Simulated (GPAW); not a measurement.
# Mg K ELNES/XANES of MgO (P6_3mc) from DFT

Aim: the dependence of the Mg K near-edge features of MgO (P6_3mc) on volume.

Main program and level: GPAW 26.7.0; X-ray absorption from dipole matrix elements to empty bands, plane-wave PAW LDA.

**1. Starting point**

Symmetry: P6_3mc, No. 186, hexagonal system. Conventional cell: a = 3.308 Å, b = 3.308 Å, c = 4.983 Å, α = 90.00°, β = 90.00°, γ = 120.00°. Nearest to Mg lie 4 O at 1.97 to 1.99 Å. O has 4 Mg at 1.97 to 1.99 Å nearest. Farther neighbours and most contacts between anions are not listed.

As a file:

```cif
data_structure
_symmetry_space_group_name_H-M 'P6_3mc'
_symmetry_Int_Tables_number 186
_cell_length_a 3.3078
_cell_length_b 3.3078
_cell_length_c 4.9829
_cell_angle_alpha 90.000
_cell_angle_beta 90.000
_cell_angle_gamma 120.000
_cell_volume 47.22
loop_
_atom_site_label
_atom_site_type_symbol
_atom_site_symmetry_multiplicity
_atom_site_Wyckoff_symbol
_atom_site_fract_x
_atom_site_fract_y
_atom_site_fract_z
_atom_site_occupancy
Mg1 Mg 2 b 0.66667 0.33333 0.50216 1
O1 O 2 b 0.66667 0.33333 0.90244 1
```

**2. Ground state of the crystal**

A plain self-consistent run shows whether there is a gap, which decides the set-up of the core-hole run.

Input file scf.py:

```python
import numpy as np
from ase import Atoms
from ase.parallel import parprint, paropen
from gpaw import GPAW, PW, FermiDirac, Mixer, MixerDif, setup_paths
from gpaw.test import gen
setup_paths.insert(0, '.')
gen('Mg', name='nch1s', xcname='LDA', corehole=(1, 0, 0), write_xml=True)
from gpaw.mpi import world
world.barrier()

atoms = Atoms('Mg2O2',
    cell=[[3.30778699, 0, 0],
     [-1.65389349, 2.86462756, 0],
     [0, 0, 4.98288167]],
    scaled_positions=[[0.66666667, 0.33333333, 0.50215974],
     [0.33333333, 0.66666667, 0.00215974],
     [0.66666667, 0.33333333, 0.90244026],
     [0.33333333, 0.66666667, 0.40244026]],
    pbc=True)
atoms.calc = calc = GPAW(legacy_gpaw=True, mode=PW(500, force_complex_dtype=True), xc='LDA', setups={0: 'nch1s'},
    kpts={'size': (9, 9, 5), 'gamma': True}, occupations=FermiDirac(0.05),
    charge=0, mixer=Mixer(0.1, 5, 50), maxiter=150,
    convergence={'density': 0.0001, 'eigenstates': 1e-6}, txt='scf.txt')
energy = atoms.get_potential_energy() + calc.get_reference_energy()
ef = calc.get_fermi_level()
out = dict(energy=energy, fermi=ef, forces=atoms.get_forces().tolist())
parprint(f'all-electron energy {energy:.4f} eV, Fermi level {ef:.4f} eV')
ev = np.array([[calc.get_eigenvalues(k, s) for k in range(len(calc.get_ibz_k_points()))] for s in range(calc.get_number_of_spins())])
out['homo'], out['lumo'], out['counts'] = ev[ev < ef].max(), ev[ev > ef].min(), sorted(set((ev < ef).sum((0, 2)).tolist()))
out['filled'] = (ev[:, 0] < ef).sum(1).tolist()
import json
with paropen('out.json', 'w') as f:
    json.dump(out, f)
```

Command:

```console
> OMP_NUM_THREADS=1 mpirun -n 4 gpaw python scf.py
```

Numbers of over 12 decimals in the logs are rounded to 6 here.

Output:

```text
Input parameters:
  convergence: {density: 0.0001,
                eigenstates: 1e-06}
  kpts: {gamma: True,
         size: (9, 9, 5)}
  maxiter: 150
  mixer: {backend: pulay,
          beta: 0.1,
          method: separate,
          nmaxold: 5,
          weight: 50}
  mode: {ecut: 500.0,
         force_complex_dtype: True,
         name: pw}
  occupations: {fixmagmom: False,
                name: fermi-dirac,
                width: 0.05}
  setups: {0: nch1s}

Initialize ...

[... PAW data sets ...]

Reference energy: -14910.276170  # eV

Spin-paired calculation

[... convergence settings ...]
Symmetries present (total): 2
  [... symmetry matrices ...]

405 k-points: 9 x 9 x 5 Monkhorst-Pack grid
115 k-points in the irreducible part of the Brillouin zone
       k-points in crystal coordinates                weights
   0:     0.00000000    0.00000000    0.00000000          1/405
   1:     0.00000000    0.00000000    0.20000000          2/405
   2:     0.00000000    0.00000000    0.40000000          2/405
   3:     0.11111111   -0.22222222    0.00000000          2/405
   4:     0.11111111   -0.22222222    0.20000000          4/405
   5:     0.11111111   -0.22222222    0.40000000          4/405
   6:     0.11111111   -0.11111111   -0.40000000          4/405
   7:     0.11111111   -0.11111111   -0.20000000          4/405
   8:     0.11111111   -0.11111111    0.00000000          4/405
   9:     0.11111111   -0.11111111    0.20000000          4/405
          ...
 114:     0.44444444    0.44444444    0.40000000          4/405

Wave functions: Plane wave expansion
  Cutoff energy: 500.000 eV
  Number of coefficients (min, max): 1167, 1215
  Pulay-stress correction: 0.000000 eV/Ang^3 (de/decut=0.000000)
  Using FFTW library
  Wavefunction extrapolation:
    Improved wavefunction reuse through dual PAW basis

Occupation numbers: Fermi-Dirac:
  width: 0.0500  # eV

Eigensolver
   Davidson(niter=2)

Densities:
  Coarse grid: 18*18*27 grid
  Fine grid: 36*36*54 grid
  Total Charge: 0.000000

Density mixing:
  Method: separate
  Backend: pulay
  Linear mixing parameter: 0.1
  old densities: 5
  Width of damping distribution: 1.1
  Damping of long wavelength oscillations: 50

[... Hamiltonian set-up ...]
Number of atoms: 4
Number of atomic orbitals: 24
Number of bands in calculation: 24
Number of valence electrons: 32
Bands to converge: occupied

... initialized

Initializing position-dependent things.

Density initialized from atomic densities
Creating initial wave functions:
  24 bands from LCAO basis set

           O

           Mg
        O

        Mg

Atomic positions and initial magnetic moments

Positions:
   0 Mg     1.653894    0.954876    2.502203    ( 0.0000,  0.0000,  0.0000)
   1 Mg    -0.000000    1.909752    0.010762    ( 0.0000,  0.0000,  0.0000)
   2 O      1.653894    0.954876    4.496753    ( 0.0000,  0.0000,  0.0000)
   3 O     -0.000000    1.909752    2.005312    ( 0.0000,  0.0000,  0.0000)

Unit cell:
           periodic     x           y           z      points  spacing
  1. axis:    yes    3.307787    0.000000    0.000000    18     0.1591
  2. axis:    yes   -1.653893    2.864628    0.000000    18     0.1591
  3. axis:    yes    0.000000    0.000000    4.982882    27     0.1846

  Lengths:   3.307787   3.307787   4.982882
  Angles:   90.000000  90.000000 120.000000

Effective grid spacing dv^(1/3) = 0.1754

iter:   1   -29.221898
iter:   2   -27.500180   -0.88  -0.96
iter:   3   -25.817420   -0.54  -1.07
iter:   4   -25.733274   -1.56  -1.39
iter:   5   -25.713010   -2.55  -1.69
iter:   6   -25.712073   -2.91  -2.73
iter:   7   -25.711161c  -4.49  -2.69
iter:   8   -25.711092c  -5.20  -3.22
iter:   9   -25.711064c  -5.69  -3.65
iter:  10   -25.711062c  -7.27c -4.24c

Converged after 10 iterations.

Dipole moment: (0.000005, -0.000003, 2.443558) |e|*Ang

Energy contributions relative to reference atoms: (reference = -14910.276170)

Kinetic:        +15.686042
Potential:      -12.737036
External:        +0.000000
XC:             -28.511911
Entropy (-ST):   -0.000000
Local:           -0.148157
SIC:             +0.000000
--------------------------
Free energy:    -25.711062
Extrapolated:   -25.711062

Showing only first 2 kpts
 Kpt  Band  Eigenvalues  Occupancy
  0    14      1.68115    2.00000
  0    15      2.13143    2.00000
  0    16      5.47857    0.00000
  0    17     10.45403    0.00000

  1    14      1.65109    2.00000
  1    15      1.65111    2.00000
  1    16      6.09599    0.00000
  1    17      9.82636    0.00000

Fermi level: 3.10513

Gap: 3.347 eV
Transition (v -> c):
  (s=0, k=0, n=15, [0.00, 0.00, 0.00]) -> (s=0, k=0, n=16, [0.00, 0.00, 0.00])
No difference between direct/indirect transitions

Forces in eV/Ang:
  0 Mg    0.00001    0.00000    0.03216
  1 Mg   -0.00001   -0.00000    0.03245
  2 O     0.00001    0.00000   -0.03881
  3 O    -0.00001   -0.00001   -0.03255
Scalar-relativistic atomic LDA calculation for Mg (Magnesium, Z=12)
Core hole in 1s state (1s occupation: 2.0)
450 radial gridpoints.
|------------------------------------------------|
|------------------------------------------------|
[... the atom generator's iteration count ...]

Energy contributions:
-------------------------
Kinetic:     +199.421891
XC:           -15.478236
Potential:   -383.390681
-------------------------
Total:       -199.447026

state      eigenvalue         ekin         rmax
-----------------------------------------------
1s^2.0 :   -46.058148    66.987568        0.085
2s^2.0 :    -2.913890     8.631240        0.548
2p^6.0 :    -1.717103     7.802539        0.477
3s^2.0 :    -0.175717     0.684522        2.514
3p^0.0 :    -0.050476     0.349037        3.500
-----------------------------------------------
(units: Bohr and Hartree)

Generating PAW setup
Kinetic energy of the core from tauc = 134.219440
Cutoffs:
rc(s)=2.060
rc(p)=2.050
rc(d)=1.960
rc(vbar)=2.000
rc(comp)=1.950
rc(nct)=2.060

Kinetic energy of the core states: 133.975135
Charge: 0.0
Core electrons: 2.0
Valence electrons: 10.0
Pseudo-core charge: 0.000000
Shape function alpha=2.630
Pseudo-electron charge 2.915379
state    eigenvalue         norm
--------------------------------
2s(2) :    -2.913890     0.147237
3s(2) :    -0.175717     1.006311
2p(6) :    -1.717103     0.101380
3p(0) :    -0.050476     0.993759
*d    :     0.000000
--------------------------------

Diagonalizing with gridspacing h=0.050

state   all-electron     PAW
-------------------------------
2s:      -2.913890    -2.914469
2p:      -1.717103    -1.717995
*d:                    0.032132
*f:                    0.068122
-------------------------------
all-electron energy -14935.9872 eV, Fermi level 3.1051 eV
```

The job ended after 14 s (4 MPI ranks of Intel Xeon Platinum 8488C (Sapphire Rapids), shared host; peak memory 0.2 GiB; 55 s of CPU time).

The mesh shows a gap of 3.35 eV, so the hole is first treated in a charged cell, without the excited electron.

**3. Reference energy of the supercell**

The photon energy needs a difference of total energies, so the cell and mesh of the coming hole run are first run without a hole.

scf.py: that of step 2 with these lines changed.

```diff
@@ -10,13 +10,21 @@
 
-atoms = Atoms('Mg2O2',
-    cell=[[3.30778699, 0, 0],
-     [-1.65389349, 2.86462756, 0],
-     [0, 0, 4.98288167]],
-    scaled_positions=[[0.66666667, 0.33333333, 0.50215974],
-     [0.33333333, 0.66666667, 0.00215974],
-     [0.66666667, 0.33333333, 0.90244026],
-     [0.33333333, 0.66666667, 0.40244026]],
+atoms = Atoms('Mg6O6',
+    cell=[[4.96168048, 2.86462756, 0],
+     [0, -5.72925512, 0],
+     [1.65389349, 2.86462756, -4.98288167]],
+    scaled_positions=[[0.50071991, 0.83261342, 0.49784026],
+     [0.83405325, 0.49928009, 0.49784026],
+     [0.16738658, 0.16594675, 0.49784026],
+     [0.00071991, 0.66594675, 0.99784026],
+     [0.33405325, 0.33261342, 0.99784026],
+     [0.66738658, 0.99928009, 0.99784026],
+     [0.63414675, 0.69918658, 0.09755974],
+     [0.96748009, 0.36585325, 0.09755974],
+     [0.30081342, 0.03251991, 0.09755974],
+     [0.13414675, 0.53251991, 0.59755974],
+     [0.46748009, 0.19918658, 0.59755974],
+     [0.80081342, 0.86585325, 0.59755974]],
     pbc=True)
 atoms.calc = calc = GPAW(legacy_gpaw=True, mode=PW(500, force_complex_dtype=True), xc='LDA', setups={0: 'nch1s'},
-    kpts={'size': (9, 9, 5), 'gamma': True}, occupations=FermiDirac(0.05),
+    kpts={'size': (4, 4, 4), 'gamma': True}, occupations=FermiDirac(0.02),
     charge=0, mixer=Mixer(0.1, 5, 50), maxiter=150,
```

Output:

```text
Input parameters:
  convergence: {density: 0.0001,
                eigenstates: 1e-06}
  kpts: {gamma: True,
         size: (4, 4, 4)}
  maxiter: 150
  mixer: {backend: pulay,
          beta: 0.1,
          method: separate,
          nmaxold: 5,
          weight: 50}
  mode: {ecut: 500.0,
         force_complex_dtype: True,
         name: pw}
  occupations: {fixmagmom: False,
                name: fermi-dirac,
[...]
2s(2) :    -2.913890     0.147237
3s(2) :    -0.175717     1.006311
2p(6) :    -1.717103     0.101380
3p(0) :    -0.050476     0.993759
*d    :     0.000000
--------------------------------

Diagonalizing with gridspacing h=0.050

state   all-electron     PAW
-------------------------------
2s:      -2.913890    -2.914469
2p:      -1.717103    -1.717995
*d:                    0.032132
*f:                    0.068122
-------------------------------
all-electron energy -44807.9661 eV, Fermi level 2.9055 eV
[key lines of the parts left out:]
Converged after 11 iterations.
Dipole moment: (1.811158, 3.136984, 7.330540) |e|*Ang
Free energy:    -77.137595
Fermi level: 2.90552
```

It took 33 s on 4 MPI ranks; peak memory 0.3 GiB; 2.2 min of CPU time.

Reference energy: -44807.966 eV with the cores included.

(Continued in part 2 of 3.)

[Banner, clock and machine lines of the logs are left out without a mark of their own.]

[Logs are printed without paths, hosts, clocks, repeated set-up lines and the standing remarks that a program may print on its own settings, such as how far it seeks lower states.]

[Hosts, paths, dates, database ids (printed as entryN), source tags and the programs' standing remarks are cut or masked in the printed files.]

[Lists of maxima count a maximum above −3 eV only where it reaches 4 % of the highest in the window and stands out from its surroundings by 2 % of it (1.5 % where it reaches 55 %); shoulders and weaker maxima are passed over, and of the rest the first, up to two pre-edge ones and the few strongest are named.]
